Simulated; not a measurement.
## ZrTiO4 (P2_12_12): bands and screening cutoff converge together

Wanted: the G0W0 gap of ZrTiO4 (P2_12_12) over a grid of bands and cutoffs.

Method: G0W0 on LDA, plane waves, PAW; PAW set soft_1.

Report form: the programs' logs are mostly left out.

## (1) The structure

Symmetry: P2_12_12, No. 18, orthorhombic system. Conventional cell: a = 4.743 Å, b = 5.104 Å, c = 5.651 Å, α = 90.00°, β = 90.00°, γ = 90.00°. Nearest to Zr lie 6 O at 2.03 to 2.21 Å. Nearest to Ti lie 6 O at 1.90 to 2.06 Å. Nearest to O lie 2 Ti at 1.90 to 2.02 Å and 1 Zr at 2.21 Å. Nearest to O lie 2 Zr at 2.03 to 2.06 Å and 1 Ti at 2.06 Å. Farther neighbours and most contacts between anions are not listed.

As a file:

```cif
data_structure
_symmetry_space_group_name_H-M 'P2_12_12'
_symmetry_Int_Tables_number 18
_cell_length_a 4.7427
_cell_length_b 5.1038
_cell_length_c 5.6507
_cell_angle_alpha 90.000
_cell_angle_beta 90.000
_cell_angle_gamma 90.000
_cell_volume 136.78
loop_
_atom_site_label
_atom_site_type_symbol
_atom_site_symmetry_multiplicity
_atom_site_Wyckoff_symbol
_atom_site_fract_x
_atom_site_fract_y
_atom_site_fract_z
_atom_site_occupancy
Zr1 Zr 2 b 0.00000 0.50000 0.42203 1
Ti1 Ti 2 a 0.00000 0.00000 0.07107 1
O1 O 4 c 0.73671 0.17689 0.87517 1
O2 O 4 c 0.28320 0.33981 0.64871 1
```

The cell and positions are those that the Materials Project relaxed with its own functionals (PBE, PBE+U or r2SCAN), kept fixed.

## (2) 109 empty bands, screening to 50 eV

Now the one-shot GW correction: screening in the RPA, then the self-energy of the levels asked for. This step takes PAW set soft_1 files.

input.yaml reads:

```yaml
crystal:
  lattice:
    - [4.74274337, 0.0, 0.0]
    - [0.0, 5.10380047, 0.0]
    - [0.0, 0.0, 5.65073233]
  atoms:
    - { symbol: Zr, position: [0.0, 0.5, 0.42203222] }
    - { symbol: Zr, position: [0.5, 0.0, 0.57796778] }
    - { symbol: Ti, position: [0.0, 0.0, 0.07107427] }
    - { symbol: Ti, position: [0.5, 0.5, 0.92892573] }
    - { symbol: O, position: [0.73671485, 0.17688986, 0.87517424] }
    - { symbol: O, position: [0.76328515, 0.67688986, 0.12482576] }
    - { symbol: O, position: [0.23671485, 0.32311014, 0.12482576] }
    - { symbol: O, position: [0.26328515, 0.82311014, 0.87517424] }
    - { symbol: O, position: [0.28320287, 0.33981253, 0.64871139] }
    - { symbol: O, position: [0.21679713, 0.83981253, 0.35128861] }
    - { symbol: O, position: [0.78320287, 0.16018747, 0.35128861] }
    - { symbol: O, position: [0.71679713, 0.66018747, 0.64871139] }
kpoints:
  mp_grid: { grid: [2, 2, 2] }
hamiltonian:
  xc: lda
  pseudopotentials: { kind: paw, paw: { folder: soft_1 }, xc_functional: pbe }
scf:
  occupations: { method: fixed }
gw:
  n_empty_bands: 109
  ecut_chi: 50
  qp_bands: [v4, c4]
  qp_kpoints: band_edges
  screening: { model: contour_deformation }
```

Run with:

```
$ dft run input.yaml --threads 2 --pin off --max-ram 92160MiB --backend cuda --events-out ev --progress --plain --runs-dir out --devices 1 --max-vram 13GiB
```

Wall time 11 s (1 × NVIDIA H100 80GB HBM3 (shared by 6 runs) with 2 threads of AMD EPYC 7R13 (Zen 3), shared host); peak memory 1.2 GiB.

This step gave:

```
bands summed                                 : 157
RPA ε∞ on this mesh (eigenvalues)            : 5.924, 6.581, 6.787
plane waves in the screening matrix          : 111
q-points in the mesh                         : 8
G0W0 gap on the mesh                         : 4.655 eV
k of the valence top                         : 0, 0, 0
k of the conduction bottom                   : 0, 0, 0
starting gap on the mesh                     : 2.662 eV
Z at the valence top                         : 0.7295
Z at the conduction bottom                   : 0.7245
least direct G0W0 gap on the computed points : 4.655 eV
```

The gap on the mesh goes from 2.66 eV to 4.65 eV, a correction of +1.99 eV. The program marks an edge row as in doubt. Between the two edge states, bare exchange in place of the xc potential would open the gap by 13.75 eV, and correlation takes back 11.75 eV.

## (3) 570 empty bands, screening to 50 eV

input.yaml: that of step 2 with these lines changed.

```diff
@@ -26,3 +26,3 @@
 gw:
-  n_empty_bands: 109
+  n_empty_bands: 570
   ecut_chi: 50
```

It took 22 s on 1 × NVIDIA H100 80GB HBM3 (shared by 6 runs) with 2 threads; peak memory 1.5 GiB.

Numbers from this step:

```
bands summed                                 : 618
RPA ε∞ on this mesh (eigenvalues)            : 5.938, 6.596, 6.804
plane waves in the screening matrix          : 111
G0W0 gap on the mesh                         : 4.579 eV
k of the valence top                         : 0, 0, 0
k of the conduction bottom                   : 0, 0, 0
starting gap on the mesh                     : 2.662 eV
least direct G0W0 gap on the computed points : 4.579 eV
```

Against the run with 2×2×2 mesh, 109 empty bands, screening to 50 eV, PAW set soft_1 files, the gap moves by −0.08 eV.

## (4) 310 empty bands, screening to 100 eV

Another rung: the empty bands reach about as high as the screening cutoff, so the two stay in balance.

input.yaml: that of step 3 with these lines changed.

```diff
@@ -26,4 +26,4 @@
 gw:
-  n_empty_bands: 570
-  ecut_chi: 50
+  n_empty_bands: 310
+  ecut_chi: 100
   qp_bands: [v4, c4]
```

The job ended after 16 s (1 × NVIDIA H100 80GB HBM3 (shared by 6 runs) with 2 threads; peak memory 1.4 GiB; 10 s of CPU time).

The G0W0 gap on the mesh is 4.425 eV.

## (5) 1613 empty bands, screening to 100 eV

input.yaml: that of step 4 with these lines changed.

```diff
@@ -26,3 +26,3 @@
 gw:
-  n_empty_bands: 310
+  n_empty_bands: 1613
   ecut_chi: 100
```

Wall time 69 s (1 × NVIDIA H100 80GB HBM3 (shared by 6 runs) with 2 threads); peak memory 2.8 GiB.

The G0W0 gap on the mesh is 4.386 eV.

## (6) 109 empty bands, screening to 150 eV

input.yaml: that of step 5 with these lines changed.

```diff
@@ -26,4 +26,4 @@
 gw:
-  n_empty_bands: 1613
-  ecut_chi: 100
+  n_empty_bands: 109
+  ecut_chi: 150
   qp_bands: [v4, c4]
```

The job ended after 13 s (1 × NVIDIA H100 80GB HBM3 (shared by 6 runs) with 2 threads; peak memory 1.5 GiB).

The G0W0 gap on the mesh is 4.476 eV.

## (7) 570 empty bands, screening to 150 eV

input.yaml: that of step 6 with these lines changed.

```diff
@@ -26,3 +26,3 @@
 gw:
-  n_empty_bands: 109
+  n_empty_bands: 570
   ecut_chi: 150
```

It took 19 s on 1 × NVIDIA H100 80GB HBM3 (shared by 6 runs) with 2 threads; peak memory 1.7 GiB; 21 s of CPU time.

The G0W0 gap on the mesh is 4.417 eV.

## (8) 1013 empty bands, screening to 220 eV

input.yaml: that of step 7 with these lines changed.

```diff
@@ -26,4 +26,4 @@
 gw:
-  n_empty_bands: 570
-  ecut_chi: 150
+  n_empty_bands: 1013
+  ecut_chi: 220
   qp_bands: [v4, c4]
```

It took 28 s on 1 × NVIDIA H100 80GB HBM3 (shared by 6 runs) with 2 threads; peak memory 2.8 GiB; 44 s of CPU time.

The G0W0 gap on the mesh is 4.449 eV.

## (9) 310 empty bands, screening to 300 eV

input.yaml: that of step 8 with these lines changed.

```diff
@@ -26,4 +26,4 @@
 gw:
-  n_empty_bands: 1013
-  ecut_chi: 220
+  n_empty_bands: 310
+  ecut_chi: 300
   qp_bands: [v4, c4]
```

Wall time 18 s (1 × NVIDIA H100 80GB HBM3 (shared by 6 runs) with 2 threads); peak memory 3.8 GiB.

The G0W0 gap on the mesh is 4.424 eV.

## (10) The grid

Start LDA, 2×2×2 mesh. Times are wall times on 1 × NVIDIA H100 80GB HBM3 (shared by 6 runs) with 2 threads of AMD EPYC 7R13 (Zen 3), shared host, good to a factor of about two.

| cutoff (eV) | plane waves at q = 0 | bands summed | gap (eV) | Σc valence (eV) | Σc conduction (eV) | time |
| --- | --- | --- | --- | --- | --- | --- |
| 50 | 111 | 157 | 4.655 | 4.93 | -6.82 | 11 s |
| 50 | 111 | 618 | 4.579 | 4.69 | -7.14 | 22 s |
| 100 | 303 | 358 | 4.425 | 4.71 | -7.27 | 16 s |
| 100 | 303 | 1661 | 4.386 | 4.54 | -7.48 | 69 s |
| 150 | 565 | 157 | 4.476 | 5.06 | -6.87 | 13 s |
| 150 | 565 | 618 | 4.417 | 4.52 | -7.47 | 19 s |
| 220 | 1019 | 1061 | 4.449 | 4.37 | -7.59 | 28 s |
| 300 | 1621 | 358 | 4.424 | 4.70 | -7.28 | 18 s |

## (11) Results

```
157 bands, 50 eV   : 4.655 eV
618 bands, 50 eV   : 4.579 eV
358 bands, 100 eV  : 4.425 eV
1661 bands, 100 eV : 4.386 eV
157 bands, 150 eV  : 4.476 eV
618 bands, 150 eV  : 4.417 eV
1061 bands, 220 eV : 4.449 eV
358 bands, 300 eV  : 4.424 eV
mesh and start     : 2×2×2, LDA
```

**Reading.** At 50 eV, going from 157 to 618 bands moves the gap by −0.08 eV. At 100 eV, going from 358 to 1661 bands moves the gap by −0.04 eV. At 150 eV, going from 157 to 618 bands moves the gap by −0.06 eV. At 157 bands, raising the cutoff from 50 to 150 eV moves it by −0.18 eV. At 618 bands, raising the cutoff from 50 to 150 eV moves it by −0.16 eV. At 358 bands, raising the cutoff from 100 to 300 eV moves it by −0.001 eV. Gaps are over the mesh's points; an edge off the mesh would be missed. A low cutoff hides what high bands add, so a band series at one cutoff can look settled before the gap is. The 2×2×2 mesh is coarse for this cell (its supercell is 9 Å along the shortest edge). The RPA ε∞ on it, from the LDA start, is 5.80, 6.43 and 6.62; such meshes misread the long-range screening, most where the gap is narrow. The many-body steps are scalar-relativistic: spin-orbit coupling is not in them.

[Paths, hosts, dates, memory and timing lines, banners, echoed tables and standing remarks are left out of the program output.]

[Logs are printed without paths, hosts, clocks, repeated set-up lines and the standing remarks that a program may print on its own settings, such as how far it seeks lower states.]

[Runs of the session that timed out or met a known fault of the program may be left out.]

[Cells called generated may have been cut or substituted from an entry of the Crystallography Open Database or the Materials Project.]

[Hosts, paths, dates, database ids (printed as entryN), source tags and the programs' standing remarks are cut or masked in the printed files.]
